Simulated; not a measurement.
# Electrostatic energy and pressure of the pseudo-ion lattice in fcc palladium from the ion-sphere model

## Problem

A plane-wave calculation of a metal lists an Ewald energy among the parts of its total energy. It is the energy of the pseudo-ions, taken as point charges, in a uniform background of opposite charge. An estimate by hand shows whether the printed term belongs to the intended valence charge and atomic volume, and how strongly this term alone would compress the crystal.

The case is face-centred cubic palladium, with one atom in the primitive cell. The volume is computed, from a relaxation that started from a structure in the Crystallography Open Database. The valence charge is a property of the pseudo-ion.

| quantity | symbol | value | unit | origin |
| --- | --- | --- | --- | --- |
| volume an atom | $V_a$ | 14.934 | Å³ | computed [1] |
| valence charge of the Pd pseudo-ion | $Z$ | 18 | e | property of the data set used in the run |

[1] Computed: unnamed code, plane-wave PAW DFT, r2SCAN; relaxation of a reference phase for chemical potentials.

Constants: $e^2/4\pi\varepsilon_0$ = 14.4 eV Å; 160.22 GPa per eV/Å³.

1. Replace the cell of one atom by a neutral sphere of equal volume and find its electrostatic energy in terms of $Z$ and the radius $r_s$.
2. Evaluate the energy for palladium. How strongly does it depend on the valence charge and on the volume?
3. Find the pressure that this term exerts. Why does the crystal not collapse under it?
4. Compare the energy with the Ewald sum. Could the sign of the miss have been foreseen, and can the model rank crystal structures?

## Where the uniform background comes from

In a periodic crystal the ion-ion, ion-electron and electron-electron energies each diverge at the reciprocal vector $G=0$. In a neutral cell the divergences cancel, so the code drops them from all three. (A finite remainder, due to the pseudo-ion not being a point charge near its centre, is counted elsewhere.) For the ion-ion term, dropping $G=0$ amounts to adding a uniform background of charge $-Ze$ per atom.

The approximation is to replace the polyhedral Wigner-Seitz cell by a sphere of the same volume. Such a sphere is neutral and has no field outside, so separate spheres do not interact and one sphere gives the energy per atom.

The attraction between the ion and the background follows from summing over shells:

$$E_1=-\frac{Z^2e^2}{4\pi\varepsilon_0}\,\frac{3}{r_s^3}\int_0^{r_s} r\,dr=-\frac{3}{2}\,\frac{Z^2e^2}{4\pi\varepsilon_0 r_s}.$$

The background also repels itself. When it is built up from the centre, each new shell meets the charge already inside it:

$$E_2=\frac{Z^2e^2}{4\pi\varepsilon_0}\,\frac{3}{r_s^6}\int_0^{r_s} r^4\,dr=\frac{3}{5}\,\frac{Z^2e^2}{4\pi\varepsilon_0 r_s}.$$

The sum is

$$E=E_1+E_2=-\frac{9}{10}\,\frac{Z^2e^2}{4\pi\varepsilon_0 r_s}.$$

## The energy for palladium

The sphere has the volume of one atom:

$$r_s=\left(\frac{3V_a}{4\pi}\right)^{1/3}=\left(\frac{3\times14.934\ \text{Å}^3}{4\pi}\right)^{1/3}=1.5277\ \text{Å}.$$

The two contributions are

$$E_1=-1.5\times\frac{18^2\times14.400\ \text{eV Å}}{1.5277\ \text{Å}}=-4581.0\ \text{eV},$$

$$E_2=0.6\times\frac{18^2\times14.400\ \text{eV Å}}{1.5277\ \text{Å}}=1832.4\ \text{eV},$$

and together they give

$$E=-4581.0\ \text{eV}+1832.4\ \text{eV}=-2748.6\ \text{eV}$$

per atom.

The valence charge enters squared. The value 18 counts the 4s and 4p shells along with the ten outermost electrons. A pseudo-ion with only those ten would have about 0.3 of this energy at the same volume, although it would describe the same metal. The term therefore has no physical meaning alone. Only its sum with the Hartree and ion-electron terms is free of the convention for $G=0$.

The volume matters much less, since $E\propto V_a^{-1/3}$. An error of 1 % in the volume, a usual size for a density-functional calculation of a metal, changes the energy by about 0.3 %.

## The pressure of this term

At fixed $Z$, the same scaling gives

$$P=-\frac{dE}{dV_a}=\frac{E}{3V_a}.$$

With $1\ \text{eV/Å}^3=160.22\ \text{GPa}$,

$$P=\frac{-2748.6\ \text{eV}}{3\times14.934\ \text{Å}^3}\times160.22\ \frac{\text{GPa}}{\text{eV/Å}^3}=-9829\ \text{GPa}.$$

The negative sign means that the term pulls the crystal together.

The crystal does not collapse because the real electrons are not a uniform background. They gather around the ions and screen them, so the total electrostatic energy changes far less with volume than the Ewald term does. The Hartree and ion-electron terms thus cancel most of this pressure. The kinetic and exchange-correlation energies of the electrons, taken together, balance the rest.

## Comparison with the lattice sum

The reference is the Ewald term of the same run from which the volume is taken. It sums the interactions of the point charges and the background over the actual face-centred cubic lattice.

The runs behind the computed values (settings):

| task | program | k mesh | cutoff | occupations | volume an atom (Å³) |
| --- | --- | --- | --- | --- | --- |
| relaxation | unnamed code | 17×17×17 | 500 eV | fermi-dirac 0.05 eV | 14.934 |

| quantity | this estimate | held against | unit | estimate less reference |
| --- | --- | --- | --- | --- |
| electrostatic energy an atom, against the Ewald sum of the run | −2748.6 | −2736.0 (a) | eV | −13 (−0.5 %) |

(a) Full calculation, as in [1].

The estimate is too low by 13 eV, or half a per cent. Both values use the same charge and volume, so the comparison tests only the replacement of the cell by a sphere. The rounding of $e^2/4\pi\varepsilon_0$ accounts for no more than about 0.1 eV. The density functional affects the Ewald term only through the volume, and the plane-wave cutoff and k mesh do not enter the lattice sum otherwise.

The sign could have been foreseen. Imagine each point ion spread evenly over a ball of radius $r_s$, with the charge density of the background but opposite sign. In units of $Z^2e^2/4\pi\varepsilon_0r_s$, removing the self-energy of the ball contributes $-3/5$, and shrinking the ball back to a point in the background contributes $-3/10$. These add up to the ion-sphere result.

Two corrections remain, and neither can be negative. One is the field energy of the charge left over because the balls overlap in some places and leave gaps in others. The other arises because overlapping balls repel each other less than point charges at their centres would. The ion-sphere energy is therefore a lower bound, known as the Lieb-Narnhofer bound. The corrections are small here because the face-centred cubic cell is nearly spherical.

The model cannot rank crystal structures. At a given volume it assigns the same energy to all of them, and its miss of 13 eV is far larger than the usual differences between metal structures, which are tenths of an electronvolt per atom or less. It is good enough to check the size of the Ewald term, but a total energy needs the exact lattice sum.

The run (cell relaxation, r2SCAN, Pd, 1 atom, k-mesh 17×17×17, cutoff 500 eV) took 42 s on 1 thread of Arm Neoverse V2, overloaded host.
